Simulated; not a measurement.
# Charge state 0 of In_Sr-N_O in SrO (Fm-3m), part 2 of 2

One charge state (0) of a complex in SrO (Fm-3m), run in a cell of 54 host atoms with 1 Sr and 1 O taken out and 1 In and 1 N put in.

Plane-wave PAW DFT, r2SCAN; relaxation and single points of a defect supercell.

So far: The structure; Relaxing the atoms, r2SCAN.

**3. Single point**

Level of this step: plane-wave PAW DFT, r2SCAN; single point of a neutral defect supercell on the structure relaxed with r2SCAN; PAW set soft_1.

The relaxed structure is kept and the sampling changed to a 2×2×2 shifted mesh. This run also reports how far each state near the gap is spread.

The sampling is now a 2×2×2 shifted mesh.

q0.point/input.yaml reads:

```yaml
crystal:
  checkpoint: "../q0.relax.run"
  host: checkpoint
basis:
  ecutwfc: 500
  xc_grid: 2
hamiltonian:
  xc: r2scan
  pseudopotentials: { kind: paw, paw: { folder: soft_1 } }
kpoints:
  mp_grid: { grid: [2, 2, 2], shift: [0.5, 0.5, 0.5] }
scf:
  occupations: { method: fermi_dirac, width: 0.01 }
  max_iter: 100
output:
  forces: true
  eigenvalues: true
  charged_corrections:
    epsilon: 3.86
    static_epsilon: 21.43
    defect_position: [0.416667, 0.583333, 0.583333]
  eigenstates: { localisation: true }
  populations: true
  band_densities: [{ bands: [v1, v1] }, { bands: [c1, c1] }]
  write_density: true
  write_potential: true
  volumetric_format: npy
  elf: true
checkpoint:
  read: "../q0.relax.run"
  write: "../q0.point.run"
  compress: false
  write_wavefunctions: false
  write_every: 100000
```

Launch:

```sh
$ dft run input.yaml --threads 4 --pin off --max-ram 15073MiB --backend cpu --events-out ev --progress --plain --runs-dir out
```

Numbers of over 12 decimals in the logs are rounded to 6 here.

What it wrote:

```text
[...]
crystal.checkpoint: the structure is that of <dir>, a `relax` run, at its step 10: its result, under r2scan at a charge of 0 e; 54 atoms read, 0 with a starting moment; crystal.structure_sha256 for this input is
[...]
Crystal: 54 atoms, lattice volume = 927.516 Å³
Basis set: ecut = 500 eV, 23505 PW (Γ), exchange–correlation on 160×160×160 points (8 copies of the dense FFT grid, shifted against one another)
Bands: 271, of which v1, the nominal top of the filled ones, is band 217 counted from 1 (216 counted from 0)
Symmetry: 1 space group operations
[...]
k-points: 4 of 8 (time reversal used)
[...]
Stability of the state it starts from, as read at its close in the unpolarized treatment: not read negative (Ritz values of 1 − χ₀K, real part plus size of imaginary part, from 1.0 to 1.4, by its mixing steps under no symmetry)
[...]
SCF iter   1: F=—  HF=-113298.769515 eV  |F-HF|=—  |Δ(HF+E_count)|=         —  Δρ=5.95e-4  dr2=3.39e-3  dr2_τ=1.76e-4  ethr=3.75e-7  ⟨swp⟩=14.0  Hψ=10685  notcnv=0  defer=18
eigensolver tolerance schedule calibrated: the retry pair's looser diagonalisation under-reported the residual by θ = 0.52 (0.13/decade); [...]
[...]
SCF iter   2: F=—  HF=-113298.768808 eV  |F-HF|=—  |Δ(HF+E_count)|=   7.07e-4  Δρ=2.91e-4  dr2=3.71e-4  dr2_τ=1.32e-4  ethr=3.75e-7  ⟨swp⟩=2.0  Hψ=2012  notcnv=0  defer=35
[...]
SCF iter   6: F=-113298.770485 eV  HF=-113298.770485 eV  |F-HF|=3.68e-9  |Δ(HF+E_count)|=   1.08e-7  Δρ=2.61e-6  dr2=3.92e-8  dr2_τ=6.82e-9  ethr=1.31e-11  ⟨swp⟩=16.2  Hψ=10464  notcnv=0
SCF 1 converged in 6 iterations: F = -113298.770485 eV  dr2 = 3.92e-8
[...]
SCF converged after 6 iterations
Free energy (F): -113298.770485 eV
[...]
Internal energy: -113298.770485 eV  (E = F + TS)
E sigma→0 (E₀):  -113298.770485 eV
Fermi energy:    9.941745 eV
[...]
--- Forces (eV/Å), atoms counted from 1 ---
  atom   1  Sr     0.00293145    -0.00139212    -0.00236997
  atom   2  O     -0.01055610    -0.00277342    -0.00200393
  [... 8 atoms left out ...]
  atom  11  Sr    -0.00566571    -0.00253829    -0.00864439
  [... 3 atoms left out ...]
  atom  15  Sr    -0.00476101    -0.01221667    -0.00413723
  [... 11 atoms left out ...]
  atom  27  In    -0.00165926    -0.00404183    -0.00166365
  [... 1 atom left out ...]
  atom  29  Sr     0.00307478     0.00892364     0.00012608
  atom  30  O      0.00178759    -0.00222358    -0.00326874
  [... 2 atoms left out ...]
  atom  33  Sr     0.00323175     0.00048936     0.01046928
  atom  34  O      0.00415974     0.00629524    -0.00165344
  [... 1 atom left out ...]
  atom  36  N      0.01366991    -0.00979922    -0.00066579
  [... 11 atoms left out ...]
  atom  48  O     -0.00781950     0.00334244     0.00179397
  [... 3 atoms left out ...]
  atom  52  O     -0.00897341     0.00092902    -0.00990992
  [... 2 atoms left out ...]
  max |Σ_I F_I| component: 8.92e-3 eV/Å
--- Band table (eV) ---
[...]
[... further k-points left out ...]
--- Löwdin populations: 54 sites ---
  site symbol       q [e]
     0     Sr      8.3329
     1      O      7.3713
  [... 8 atoms left out ...]
    10     Sr      8.3281
  [... 3 atoms left out ...]
    14     Sr      8.3348
  [... 11 atoms left out ...]
    26     In     12.3651
  [... 1 atom left out ...]
    28     Sr      8.3280
    29      O      7.2306
  [... 2 atoms left out ...]
    32     Sr      8.3347
    33      O      7.3040
  [... 1 atom left out ...]
    35      N      6.4609
  [... 11 atoms left out ...]
    47      O      7.2304
  [... 3 atoms left out ...]
    51      O      7.3039
  [... 2 atoms left out ...]
  spilling = 0.017425 (of n_electrons = 434.000000)
--- Band densities, each state counted as filled ---
  window                                       electrons  max residual (eV)  cut levels
  bands: [v1, v1]                               2.000000             2.0e-9           0
  bands: [c1, c1]                               2.000000             3.3e-4           0
```

Wall time 2.1 min (4 threads of Arm Neoverse V2, shared host); peak memory 5.8 GiB; 8.3 min of CPU time.

Reading the cycles: dr2 is the Hartree energy of the density residual (eV), the measure of convergence; HF is the Harris–Foulkes estimate of the energy, which meets the free energy F at convergence.

Under r2SCAN at a 2×2×2 shifted mesh the largest force component on this structure is 0.01 eV/Å.

States next to the filling edge at the first k-point, on the run's own zero (eigenstates.tsv). The participation number counts the atoms that a state is spread over, of 54; bands count from 0.

| spin | band | energy (eV) | occupation | participation | largest share on | share |
| --- | --- | --- | --- | --- | --- | --- |
| both | 211 | 7.322 | 2.00 | 23.4 | O26 | 0.08 |
| both | 212 | 7.392 | 2.00 | 23.5 | O22 | 0.07 |
| both | 213 | 7.402 | 2.00 | 21.1 | O22 | 0.07 |
| both | 214 | 7.756 | 2.00 | 5.2 | N36 | 0.39 |
| both | 215 | 8.503 | 2.00 | 1.9 | N36 | 0.73 |
| both | 216 | 8.516 | 2.00 | 1.9 | N36 | 0.72 |
| both | 217 | 11.358 | 0.00 | 11.5 | In27 | 0.23 |
| both | 218 | 11.816 | 0.00 | 47.7 | Sr37 | 0.03 |
| both | 219 | 11.828 | 0.00 | 47.3 | Sr17 | 0.04 |
| both | 220 | 11.870 | 0.00 | 47.7 | Sr53 | 0.03 |
| both | 221 | 12.294 | 0.00 | 46.3 | Sr37 | 0.04 |

Under r2SCAN at the first k-point of a 2×2×2 shifted mesh, the highest filled state is spread over 2 of 54 atoms, and the lowest empty one, 2.84 eV above it, is spread over 11 of 54 atoms.

Valence electrons by atom (Löwdin), nearest atoms first, with the excess over far atoms of the same element, which can also hold differences between inequivalent host sites (the log counts sites from 0):

| atom | distance from the centre (Å) | electrons | excess |
| --- | --- | --- | --- |
| N36 | 0.98 | 6.461 | - |
| In27 | 1.17 | 12.365 | - |
| O48 | 2.83 | 7.230 | -0.144 |
| O30 | 2.83 | 7.231 | -0.144 |
| Sr15 | 2.86 | 8.335 | 0.004 |
| Sr33 | 2.86 | 8.335 | 0.004 |
| Sr29 | 2.90 | 8.328 | -0.003 |
| Sr11 | 2.90 | 8.328 | -0.003 |

Smooth density of the highest filled band in the ac plane at fractional y = 0.583, through the centre.

Ten steps, logarithmic in the rise over the least value, from '0' (0.00 Å⁻³) to '9' (0.42 Å⁻³), each cell a mean:
```
0000000000000000000000000000000
0000000000000000000000000000000
0000000111000000000000000000000
0001100222210010000000000000000
0001101344442011000000000000000
0000111456765311100000000000000
0000002467998642100000000000000
0000002357999864210000000000000
0000001245777765320000000000000
0000000123443344321000000000000
0000000011232122221000000000000
0000000000111001110000000000000
0000000000000000000000000000000
0000000000000000000000000000000
0000000000000000000000000000000
0000000000000000000000000000000
0000000000000000000000000000000
0000000000000000000000000000000
0000000000000000000000000000000
0000000000000000000000000000000
0000000000000000000000000000000
0000000000000000000000000000000
0000000000000000000000000000000
0000000000000000000000000000000
```
Columns run along a (10.9 Å), rows up along c (10.9 Å).

Smooth density of the lowest empty band in the ac plane at fractional y = 0.583, through the centre.

Ten even steps from '0' (0.00 Å⁻³) to '9' (0.12 Å⁻³), each cell a mean:
```
0000000000000000000000000000000
0000000000000000000000000000000
0000000000000000000000000000000
0000000000000000000000000000000
0000000000000000000000000000000
0000000000000000000000000000000
0000000000000000000000000000000
0000000000265100000000000000000
0000000000279400000000000000000
0000000000002100000000000000000
0000000000001111100000000000000
0000000000123444321000000000000
0000000000013566531000000000000
0000000000001467642000000000000
0000000000000134542000000000000
0000000000000001221000000000000
0000000000000000010000000000000
0000000000000000000000000000000
0000000000000000000000000000000
0000000000000000000000000000000
0000000000000000000000000000000
0000000000000000000000000000000
0000000000000000000000000000000
0000000000000000000000000000000
```
Columns run along a (10.9 Å), rows up along c (10.9 Å).

Electrostatic potential energy in the ac plane at fractional y = 0.583, through the centre. With pseudopotentials it is smooth inside the atoms' cores, unlike the true potential.

Ten even steps from '0' (-18 eV) to '9' (13 eV), each cell a mean:
```
9999999999999999999999999999999
9988999999998899999999888999999
8766788999887667899998766788999
8752257899976324689998641257999
9862015799987400478999741026899
9986335799999742468999975235799
8998766899879986678998998766899
9899988999623899889998899988899
9999999999853799999999999999999
9988999999987789999999889999999
8766678999986457899998766789999
8752146899986213689998631257999
9851004799997422589999740026899
9985214689999865689999974225799
9998766789999998889999998666899
9899988899999999999999999988899
9999999999999999999999999999999
9988999999988889999999888999999
8766678999876557899998655688999
8752257899875102689998630157899
9862015799986300368999740016899
9986324799998642368999975235799
9998766799999976678998998767899
9899988899989998889998899988899
```
Columns run along a (10.9 Å; values clipped at the 3rd and 97th percentile), rows up along c (10.9 Å).

From the caveats of place-levels on the r2SCAN run of this state at a 2×2×2 shifted mesh, each cut to its opening words:

- charge 0: its alignment with the host at atomic sites is doubtful: the cell is too small to show whether the defect's potential has decayed: take a larger one
- charge 0: the far atoms show a dipole or second moment of the defect's charge, for which the correction takes or leaves out 0.173 eV: further moments aren't read, and [...]

**4. Results**

| Property | Result |
| --- | --- |
| charge | 0 |
| total moment | none, the run has no spin polarisation |
| energy gained in the first finished relaxation of this state as set up | 1.23 eV, from the randomly displaced start |
| largest displacement from the ideal sites | 0.52 Å |
| atoms nearest to the centre | N 0.98, In 1.17, O 2.83, O 2.83, Sr 2.86, Sr 2.86, Sr 2.90, Sr 2.90 Å |
| highest filled state at the first k-point | spread over 2 of 54 atoms |
| lowest empty state at the first k-point | 2.84 eV above it, spread over 11 of 54 atoms |

What this shows: At charge 0 the cell relaxes by 1.23 eV from its start (a figure that depends in part on that start) in its first finished relaxation; after the last one (r2SCAN) atoms stand up to 0.52 Å from the ideal sites; at the first k-point the highest filled state is spread over 2 of 54 atoms and the lowest empty one lies 2.84 eV above it. place-levels (r2SCAN) holds charge 0 at 0 μB, and puts (+1/0) at 1.18 eV and (0/−1) at 2.97 eV above the valence top, with a gap of 3.80 eV. The energy fell by 1.235 eV from the randomly displaced start; against the sites as typed, O46 ends farthest off, by 0.52 Å, once the mean shift is taken out. What this leaves open: r2SCAN makes the gap too small and tends to spread out bound carriers; spin–orbit coupling, which can matter with heavy atoms, is left out.

[Logs are printed without paths, hosts, clocks, repeated set-up lines and the standing remarks that a program may print on its own settings, such as how far it seeks lower states.]

[Hosts, paths, dates, database ids (printed as entryN), source tags and the programs' standing remarks are cut or masked in the printed files.]

[A defect's name tells the site on which it was built; relaxed atoms can leave that site.]

[For some hosts the program warned that the k-mesh of the response run may be too coarse for force constants and the static dielectric constant; such warnings are not shown here.]
